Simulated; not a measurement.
# Magnetic state of GdSi from several starts

Wanted: the moments of GdSi and the energy of each order that was tried.

Calculated with an electronic-structure code; LDA with U = 6 eV on Gd f; plane-wave spin-polarised DFT, collinear, default PAW files, self-consistent single point.

In doubt: warnings of the run leave room for a lower electronic state (steps 3, 4), so energies may not be the lowest and differences between runs may mislead.

### Step 1. The structure

It takes space group Pnma (No. 62, orthorhombic). The conventional cell has a = 7.973 Å, b = 3.858 Å, c = 5.753 Å, α = 90.00°, β = 90.00°, γ = 90.00°. Gd has 7 Si at 2.97 to 3.17 Å nearest. Nearest to Si lie 2 Si at 2.49 Å and 7 Gd at 2.97 to 3.17 Å. Farther neighbours are not listed.

### Step 2. Run 1 (ferro ++++)

The first start has every moment pointing the same way.

input.yaml

```yaml
crystal:
  lattice:
    - [7.973, 0.0, 0.0]
    - [0.0, 3.858, 0.0]
    - [0.0, 0.0, 5.753]
  atoms:
    - { symbol: Gd, position: [0.1791, 0.25, 0.3857], spin: 7.0 }
    - { symbol: Gd, position: [0.3209, 0.75, 0.8857], spin: 7.0 }
    - { symbol: Gd, position: [0.6791, 0.25, 0.1143], spin: 7.0 }
    - { symbol: Gd, position: [0.8209, 0.75, 0.6143], spin: 7.0 }
    - { symbol: Si, position: [0.5371, 0.25, 0.6269] }
    - { symbol: Si, position: [0.9629, 0.75, 0.1269] }
    - { symbol: Si, position: [0.0371, 0.25, 0.8731] }
    - { symbol: Si, position: [0.4629, 0.75, 0.3731] }
magnetization:
  spin_polarized: true
kpoints:
  mp_grid: { grid: [6, 12, 8] }
hamiltonian:
  xc: lda
  hubbard:
    sites: [{ species: Gd, l: f, u_eff: 6.0 }]
    projectors: ortho-atomic
scf:
  occupations: { method: fermi_dirac, width: 0.15 }
checkpoint:
  write: ground.run
  compress: false
  write_wavefunctions: false
  write_every: 100000
```

Command:

```
$ dft run input.yaml --threads 4 --pin off --max-ram 8192MiB --backend cpu --events-out ev --progress --plain --runs-dir out
```

Numbers of over 12 decimals in the logs are rounded to 6 here.

The log of the run:

```text
band count auto-derived: 71 (N_el = 88.0; filled up to band 44; 70 by the electrons, moments and atoms)
Engine: dft, aarch64-unknown-linux-gnu
Pseudopotentials: kind: paw
Pseudopotential: Gd, paw, valence charge 18, recommended cutoff 420 eV (normal), Gd.paw
Pseudopotential: Si, paw, valence charge 4, recommended cutoff 420 eV (normal), Si.paw
Functional definition: SPW92
  exchange = slater_x
  correlation = pw_c
Crystal: 8 atoms, lattice volume = 176.961 Å³
Basis set: ecut = 420 eV, 3501 PW (Γ)
Bands: 71, of which v1, the nominal top of the filled ones, is band 44 counted from 1 (43 counted from 0)
Symmetry: 8 space group operations
Space group: Pnma (ITA 62), of the structure as read, at distance tolerance 5.6e-5 Å
Magnetic group: BNS 62.441 (UNI 539), of the structure as read, at distance tolerance 5.6e-5 Å
k-points: 140 of 576
Non-local potential: Gd, projectors of the file, l = 0: 3, l = 1: 2, l = 2: 2, l = 3: 3
Non-local potential: Si, projectors of the file, l = 0: 2, l = 1: 2, l = 2: 2
PAW form: soft (Blöchl's): semilocal exchange-correlation on the pseudo side does not see the compensation charge
PAW frozen core: Gd, regenerated for the run's functional, and the local potential with it (the file was generated under x = pbe(κ = 0.804, μ = 0.219515), c = pbe(β = 0.066725))
PAW frozen core: Si, regenerated for the run's functional, and the local potential with it (the file was generated under x = pbe(κ = 0.804, μ = 0.219515), c = pbe(β = 0.066725))
PAW one-centre angular grid: Gd, 590 points (default); XC on 64 Gauss nodes
PAW one-centre angular grid: Si, 110 points (default); XC on 64 Gauss nodes
Initial density: superposition of atomic densities (chi_scale 0.1, normalization cell, long waves kept (reshape's long-wave potential 0.00 eV rms))
Initial wavefunctions: pseudopotential atomic-orbital guess
Functional: x = slater, c = lda
SCF iter   1: F=—  HF=-38946.353483 eV  |F-HF|=—  |Δ(HF+E_count)|=         —  Δρ=4.70e-2 (↑1.52e-2 ↓4.70e-2)  dr2=2.37e0  dr2_m=1.30e0  M=28.677 μB ∫|m|=28.882 μB  β_m=0.30  ethr=3.10e-3  ⟨swp⟩=5.8  Hψ=80070  notcnv=0  defer=894
preconditioner: auto → Kerker (q_TF=auto, 2.428 Å⁻¹)  [metal: Δε(μ)=0.006 eV  Ē_g=13.276 eV  σ=0.150 eV  W_gap=0.01  n_scr=44 (ndim 8)  ℏωp=25.0 eV  f_vac=0.000  D(μ)=4.75/eV (n_scr^D=34)]
spin=Collinear: Kerker preconditioning applied to the charge; magnetization (m = ρ↑ − ρ↓) channel mixes plain (no charge-response kernel on spin).
SCF iter   2: F=—  HF=-38947.149742 eV  |F-HF|=—  |Δ(HF+E_count)|=   7.96e-1  Δρ=3.74e-2 (↑1.30e-2 ↓3.74e-2)  dr2=1.44e0  dr2_m=8.75e-1  M=28.867 μB ∫|m|=29.094 μB  β_m=0.50  ethr=2.69e-3  ⟨swp⟩=1.5  Hψ=27078  notcnv=0
SCF iter   3: F=—  HF=-38948.318081 eV  |F-HF|=—  |Δ(HF+E_count)|=    1.17e0  Δρ=3.95e-3 (↑3.95e-3 ↓3.86e-3)  dr2=1.08e-1  dr2_m=9.41e-4  M=29.208 μB ∫|m|=29.496 μB  β_m=0.53  ethr=1.63e-3  ⟨swp⟩=2.3  Hψ=35469  notcnv=0  defer=1
SCF iter   4: F=—  HF=-38948.252703 eV  |F-HF|=—  |Δ(HF+E_count)|=   6.54e-2  Δρ=2.07e-3 (↑1.72e-3 ↓2.07e-3)  dr2=8.54e-3  dr2_m=3.75e-3  M=29.250 μB ∫|m|=29.552 μB  β_m=0.77  ethr=1.23e-4  ⟨swp⟩=2.7  Hψ=46062  notcnv=0
SCF iter   5: F=—  HF=-38948.268623 eV  |F-HF|=—  |Δ(HF+E_count)|=   1.59e-2  Δρ=1.90e-3 (↑5.51e-4 ↓1.90e-3)  dr2=7.88e-3  dr2_m=1.72e-3  M=29.250 μB ∫|m|=29.552 μB  β_m=0.80  ethr=9.71e-6  ⟨swp⟩=2.0  Hψ=38023  notcnv=0
SCF iter   6: F=—  HF=-38948.268826 eV  |F-HF|=—  |Δ(HF+E_count)|=   2.04e-4  Δρ=1.74e-4 (↑1.74e-4 ↓1.40e-4)  dr2=1.39e-4  dr2_m=1.32e-5  M=29.266 μB ∫|m|=29.574 μB  β_m=0.90  ethr=8.96e-6  ⟨swp⟩=2.0  Hψ=37242  notcnv=0
SCF iter   7: F=—  HF=-38948.268819 eV  |F-HF|=—  |Δ(HF+E_count)|=   6.88e-6  Δρ=3.34e-5 (↑3.34e-5 ↓2.76e-5)  dr2=8.06e-6  dr2_m=3.06e-7  M=29.267 μB ∫|m|=29.576 μB  β_m=0.95  ethr=1.59e-7  ⟨swp⟩=3.0  Hψ=34602  notcnv=0
Initial density: handed on by an earlier stage of this run
iter 1 solved again at ethr=2.69e-8 eV; its pass at ethr=1.14e-6 eV (dr2=2.36e-5 eV) is discarded
SCF iter   1: F=—  HF=-38948.268811 eV  |F-HF|=—  |Δ(HF+E_count)|=         —  Δρ=3.36e-5 (↑3.36e-5 ↓3.23e-5)  dr2=7.65e-6  dr2_m=6.58e-7  M=29.267 μB ∫|m|=29.576 μB  ethr=2.69e-8  ⟨swp⟩=2.8  Hψ=161391  notcnv=0
iteration 1: the SCF starts in the orbital order of the open f shells that the search before it chose, by its bands or by converging an SCF in each of two, with that order's moments; no other order was found more than 0.2 meV higher (one found slightly lower counts as degenerate)
preconditioner: auto → Kerker (q_TF=auto, 2.428 Å⁻¹)  [metal: Δε(μ)=0.002 eV  Ē_g=13.359 eV  σ=0.150 eV  W_gap=0.00  n_scr=44 (ndim 8)  ℏωp=25.0 eV  f_vac=0.000  D(μ)=4.62/eV (n_scr^D=32)]
spin=Collinear: Kerker preconditioning applied to the charge; magnetization (m = ρ↑ − ρ↓) channel mixes plain (no charge-response kernel on spin).
SCF iter   2: F=—  HF=-38948.268827 eV  |F-HF|=—  |Δ(HF+E_count)|=         —  Δρ=2.14e-5 (↑2.14e-5 ↓1.57e-5)  dr2=8.28e-6  dr2_m=4.04e-8  M=29.266 μB ∫|m|=29.575 μB  β_m=0.30  ethr=8.70e-9  ⟨swp⟩=2.6  Hψ=33802  notcnv=0
Mixer restart at iter 2: flushing history
SCF iter   3: F=—  HF=-38948.268826 eV  |F-HF|=—  |Δ(HF+E_count)|=         —  Δρ=1.50e-5 (↑1.50e-5 ↓1.21e-5)  dr2=4.70e-6  dr2_m=1.29e-8  M=29.266 μB ∫|m|=29.575 μB  β_m=0.30  ethr=8.70e-9  ⟨swp⟩=1.0  Hψ=19880  notcnv=0
Mixer restart at iter 3: flushing history
SCF iter   4: F=—  HF=-38948.268825 eV  |F-HF|=—  |Δ(HF+E_count)|=         —  Δρ=1.12e-5 (↑1.12e-5 ↓9.42e-6)  dr2=2.77e-6  dr2_m=5.18e-9  M=29.266 μB ∫|m|=29.575 μB  β_m=0.30  ethr=5.34e-9  ⟨swp⟩=1.0  Hψ=19880  notcnv=0
Mixer restart at iter 4: flushing history
SCF iter   5: F=—  HF=-38948.268825 eV  |F-HF|=—  |Δ(HF+E_count)|=   3.34e-7  Δρ=8.43e-6 (↑8.43e-6 ↓7.40e-6)  dr2=1.65e-6  dr2_m=2.17e-9  M=29.266 μB ∫|m|=29.575 μB  β_m=0.65  ethr=3.15e-9  ⟨swp⟩=1.0  Hψ=19880  notcnv=0
SCF iter   6: F=—  HF=-38948.268825 eV  |F-HF|=—  |Δ(HF+E_count)|=   5.00e-7  Δρ=1.43e-6 (↑1.43e-6 ↓1.30e-6)  dr2=1.67e-8  dr2_m=4.10e-10  M=29.266 μB ∫|m|=29.575 μB  β_m=0.66  ethr=1.87e-9  ⟨swp⟩=2.0  Hψ=27112  notcnv=0
SCF iter   7: F=-38948.268825 eV  HF=-38948.268825 eV  |F-HF|=3.81e-9  |Δ(HF+E_count)|=   3.03e-9  Δρ=8.83e-7 (↑8.83e-7 ↓7.53e-7)  dr2=6.47e-9  dr2_m=9.46e-11  M=29.267 μB ∫|m|=29.575 μB  ethr=1.90e-11  ⟨swp⟩=1.2  Hψ=54307  notcnv=0
SCF 1 converged in 7 iterations: F = -38948.268825 eV  dr2 = 6.47e-9
  greatest PAW one-centre occupation: 0.997 electrons in one spin orbital (limit 2), on the Gd atom at site 3 (counted from 0), in its partial waves of l = 0
SCF converged after 14 iterations (7 of them in the search for the orbital order of the open f shells)
Magnetization: 29.2665 μB (58.6333 up, 29.3667 down)
Absolute magnetization: 29.5754 μB (∫|ρ↑−ρ↓|, with the PAW one-centre terms)
Spin contamination: 0.0812 ħ² per cell (⟨S²⟩ above its minimum at these occupations)
Per-site moments (μB) at R_I (Å): [(7.117624, 1.226886), (7.117624, 1.226886), (7.117624, 1.226886), (7.117624, 1.226886), (-0.032073, 1.027361), (-0.032073, 1.027361), (-0.032073, 1.027361), (-0.032073, 1.027361)]
Free energy (F): -38948.268825 eV
Harris-Foulkes:  -38948.268825 eV  (|F-HF|=3.81e-9)
Internal energy: -38947.931380 eV  (E = F + TS)
E sigma→0 (E₀):  -38948.100102 eV
Entropy (-TS):   -0.337445 eV (-42.181 meV/atom)
Fermi energy:    12.174556 eV
--- Per-component energies (eV) ---
  E_band       = -110.146027
  E_kinetic    = 1793.252672
  E_local      = -8808.034479  (includes V_loc(G=0)·N_el)
  E_nonlocal   = 1267.989169
  E_hartree    = 3682.998505
  E_xc         = -1154.596314
  E_vxc        = -1211.375900  (∫ρ·V_xc dr)
  E_hubbard    = 0.327590  (on-site DFT+U / exact-exchange correction)
  E_vhub       = -83.495406  (the Hubbard potential's part of the band-sum identity)
  E_paw        = -26917.657279  (= ΣΔE_a)
  E_vpaw       = -434.474883  (= ΣTr[D̂ρ^β])
  E_aug_tail   = 0.000024  (compensation charges beyond the density's cutoff)
  E_ewald      = -8817.664724
  E_core_change = 5.453455  (= ΣΔE_core)
  E_smearing   = -0.337445  (= −TS)
  E_closure    = 0.000000  (closes the sum)
  Σ components = -38948.268825   (vs F -38948.268825, Δ=0.00e0)
Occupation matrices written to <dir>
```

Elapsed: 4.2 min, on 4 threads of Arm Neoverse V1, shared host; peak memory 2.9 GiB.

The column dr2 measures how far the density is from self-consistency, as an energy; F and HF (Harris–Foulkes) agree once it is small.

Site moment by atom:

| atom | site moment (μB) |
| --- | --- |
| Gd1 | 7.12 |
| Gd2 | 7.12 |
| Gd3 | 7.12 |
| Gd4 | 7.12 |
| Si5 | -0.03 |
| Si6 | -0.03 |
| Si7 | -0.03 |
| Si8 | -0.03 |

The run ends ferromagnetic, with moments up to 7.12 μB.

### Step 3. Order 2, typed as antiferro +−−+

Opposed moments come next; the k mesh has the same density, so that energies compare.

Edit input.yaml of step 2 so:

```diff
@@ -7,4 +7,4 @@
     - { symbol: Gd, position: [0.1791, 0.25, 0.3857], spin: 7.0 }
-    - { symbol: Gd, position: [0.3209, 0.75, 0.8857], spin: 7.0 }
-    - { symbol: Gd, position: [0.6791, 0.25, 0.1143], spin: 7.0 }
+    - { symbol: Gd, position: [0.3209, 0.75, 0.8857], spin: -7.0 }
+    - { symbol: Gd, position: [0.6791, 0.25, 0.1143], spin: -7.0 }
     - { symbol: Gd, position: [0.8209, 0.75, 0.6143], spin: 7.0 }
```

The log of the run:

```text
[...]
Crystal: 8 atoms, lattice volume = 176.961 Å³
Basis set: ecut = 420 eV, 3501 PW (Γ)
Bands: 71, of which v1, the nominal top of the filled ones, is band 44 counted from 1 (43 counted from 0)
Symmetry: 4 space group operations
[...]
k-points: 182 of 576
[...]
Starting magnetic order: altermagnet, d-wave, planar spin-momentum locking; spin-degenerate planes through Γ normal to [0 0 1], [1 0 0] of the run's lattice
[...]
SCF iter   1: F=—  HF=-38946.320327 eV  |F-HF|=—  |Δ(HF+E_count)|=         —  Δρ=3.51e-2 (↑3.51e-2 ↓3.51e-2)  dr2=2.41e0  dr2_m=1.31e0  M=0.000 μB ∫|m|=28.595 μB  β_m=0.30  ethr=3.10e-3  ⟨swp⟩=6.2  Hψ=109171  notcnv=0  defer=58
[...]
SCF iter   7: F=-38948.235173 eV  HF=-38948.235173 eV  |F-HF|=1.40e-9  |Δ(HF+E_count)|=   7.77e-8  Δρ=5.41e-7 (↑5.40e-7 ↓5.41e-7)  dr2=2.78e-9  dr2_m=1.18e-11  M=-0.000 μB ∫|m|=29.161 μB  ethr=1.14e-10  ⟨swp⟩=2.0  Hψ=66471  notcnv=0
SCF 1 converged in 7 iterations: F = -38948.235173 eV  dr2 = 2.78e-9
[...]
WARN: an SCF from ferromagnetic starting moments (7.00, 7.00, 7.00, 7.00, 0.00, 0.00, 0.00, 0.00 Bohr magnetons, atom by atom) was not made, by what the run has read of turns of its moments that order reads lower: the deck asks for what bars it, or types moments that do (magnetization.spin_polarized, in the input reference, names some of the keys), or the run goes by scf.lower_state_search: light, the default, which as a rule tries one only behind a close that has lost an order of both signs, or on which an open d or half-filled 4f shell of a PAW file has lost a moment that was set nearer to Hund's than to what is left; [rest of the remark cut]
SCF converged after 14 iterations (7 of them in the search for the orbital order of the open f shells)
Magnetization: -0.0000 μB (44.0000 up, 44.0000 down)
Absolute magnetization: 29.1621 μB (∫|ρ↑−ρ↓|, with the PAW one-centre terms)
[...]
Per-site moments (μB) at R_I (Å): [(7.093801, 1.226886), (-7.093801, 1.226886), (-7.093801, 1.226886), (7.093801, 1.226886), (0.00660402, 1.027361), (-0.00660403, 1.027361), (-0.00660403, 1.027361), (0.00660402, 1.027361)]
Free energy (F): -38948.235173 eV
[...]
Internal energy: -38947.894467 eV  (E = F + TS)
E sigma→0 (E₀):  -38948.064820 eV
Entropy (-TS):   -0.340707 eV (-42.588 meV/atom)
Fermi energy:    12.143864 eV
[...]
Occupation matrices written to <dir>
```

It took 4.9 min on 4 threads; peak memory 3.5 GiB; 19 min of CPU time.

Site moment by atom:

| atom | site moment (μB) |
| --- | --- |
| Gd1 | 7.09 |
| Gd2 | -7.09 |
| Gd3 | -7.09 |
| Gd4 | 7.09 |
| Si5 | 0.01 |
| Si6 | -0.01 |
| Si7 | -0.01 |
| Si8 | 0.01 |

The run ends antiferromagnetic, with moments up to 7.09 μB, 4.21 meV an atom above the first run in free energy.

### Step 4. Run 3 (antiferro q=(0,1/2,1/2) +−+−+−+−)

Wavevectors q are in fractions of the reciprocal vectors of the first cell as typed.

This order needs a doubled cell of 16 atoms.

input.yaml, the sections that differ from step 3:

```yaml
crystal:
  lattice:
    - [7.973, 0.0, 0.0]
    - [0.0, 7.716, 0.0]
    - [0.0, 3.858, 5.753]
  atoms:
    - { symbol: Gd, position: [0.1791, 0.93215, 0.3857], spin: 7.0 }
    - { symbol: Gd, position: [0.1791, 0.43215, 0.3857], spin: -7.0 }
    - { symbol: Gd, position: [0.3209, 0.93215, 0.8857], spin: 7.0 }
    - { symbol: Gd, position: [0.3209, 0.43215, 0.8857], spin: -7.0 }
    - { symbol: Gd, position: [0.6791, 0.06785, 0.1143], spin: 7.0 }
    - { symbol: Gd, position: [0.6791, 0.56785, 0.1143], spin: -7.0 }
    - { symbol: Gd, position: [0.8209, 0.06785, 0.6143], spin: 7.0 }
    - { symbol: Gd, position: [0.8209, 0.56785, 0.6143], spin: -7.0 }
    - { symbol: Si, position: [0.5371, 0.81155, 0.6269] }
    - { symbol: Si, position: [0.5371, 0.31155, 0.6269] }
    - { symbol: Si, position: [0.9629, 0.31155, 0.1269] }
    - { symbol: Si, position: [0.9629, 0.81155, 0.1269] }
    - { symbol: Si, position: [0.0371, 0.68845, 0.8731] }
    - { symbol: Si, position: [0.0371, 0.18845, 0.8731] }
    - { symbol: Si, position: [0.4629, 0.18845, 0.3731] }
    - { symbol: Si, position: [0.4629, 0.68845, 0.3731] }
kpoints:
  mp_grid: { grid: [6, 7, 8] }
# magnetization, hamiltonian, scf, checkpoint: as in step 3
```

The log of the run:

```text
[...]
Crystal: 16 atoms, lattice volume = 353.923 Å³
Basis set: ecut = 420 eV, 6965 PW (Γ)
Bands: 143, of which v1, the nominal top of the filled ones, is band 88 counted from 1 (87 counted from 0)
Symmetry: 4 space group operations
[...]
k-points: 116 of 336
[...]
Starting moments: Σ|m| = 56 μB on 8 of 16 sites
[...]
Free energy (F): -77896.486856 eV
[...]
Internal energy: -77895.801743 eV  (E = F + TS)
E sigma→0 (E₀):  -77896.144300 eV
Entropy (-TS):   -0.685113 eV (-42.820 meV/atom)
Fermi energy:    12.139419 eV
[...]
Occupation matrices written to <dir>
[key lines of the parts left out:]
SCF converged after 10 iterations
Magnetization: 0.0000 μB (88.0000 up, 88.0000 down)
```

Elapsed: 6.2 min, on 4 threads; peak memory 6.7 GiB.

Site moment by atom:

| atom | site moment (μB) |
| --- | --- |
| Gd1 | 7.10 |
| Gd2 | -7.10 |
| Gd3 | 7.10 |
| Gd4 | -7.10 |
| Gd5 | 7.10 |
| Gd6 | -7.10 |
| Gd7 | 7.10 |
| Gd8 | -7.10 |
| Si9 | 0.00 |
| Si10 | 0.00 |
| Si11 | 0.00 |
| Si12 | 0.00 |
| Si13 | 0.00 |
| Si14 | 0.00 |
| Si15 | 0.00 |
| Si16 | 0.00 |

The run ends antiferromagnetic, with moments up to 7.10 μB, 3.17 meV an atom above the first run in free energy.

(Continued in part 2 of 2.)

[Logs and program files are shortened in this print: banners, set-up blocks, solver, clock and traceback lines can be left out without a mark of their own.]

[Logs are printed without paths, hosts, clocks, repeated set-up lines and the standing remarks that a program may print on its own settings, such as how far it seeks lower states.]

[Hosts, paths, dates, database ids (printed as entryN), source tags and the programs' standing remarks are cut or masked in the printed files.]

[Where a cell is said to come from a database of computed structures, the database is the Materials Project.]
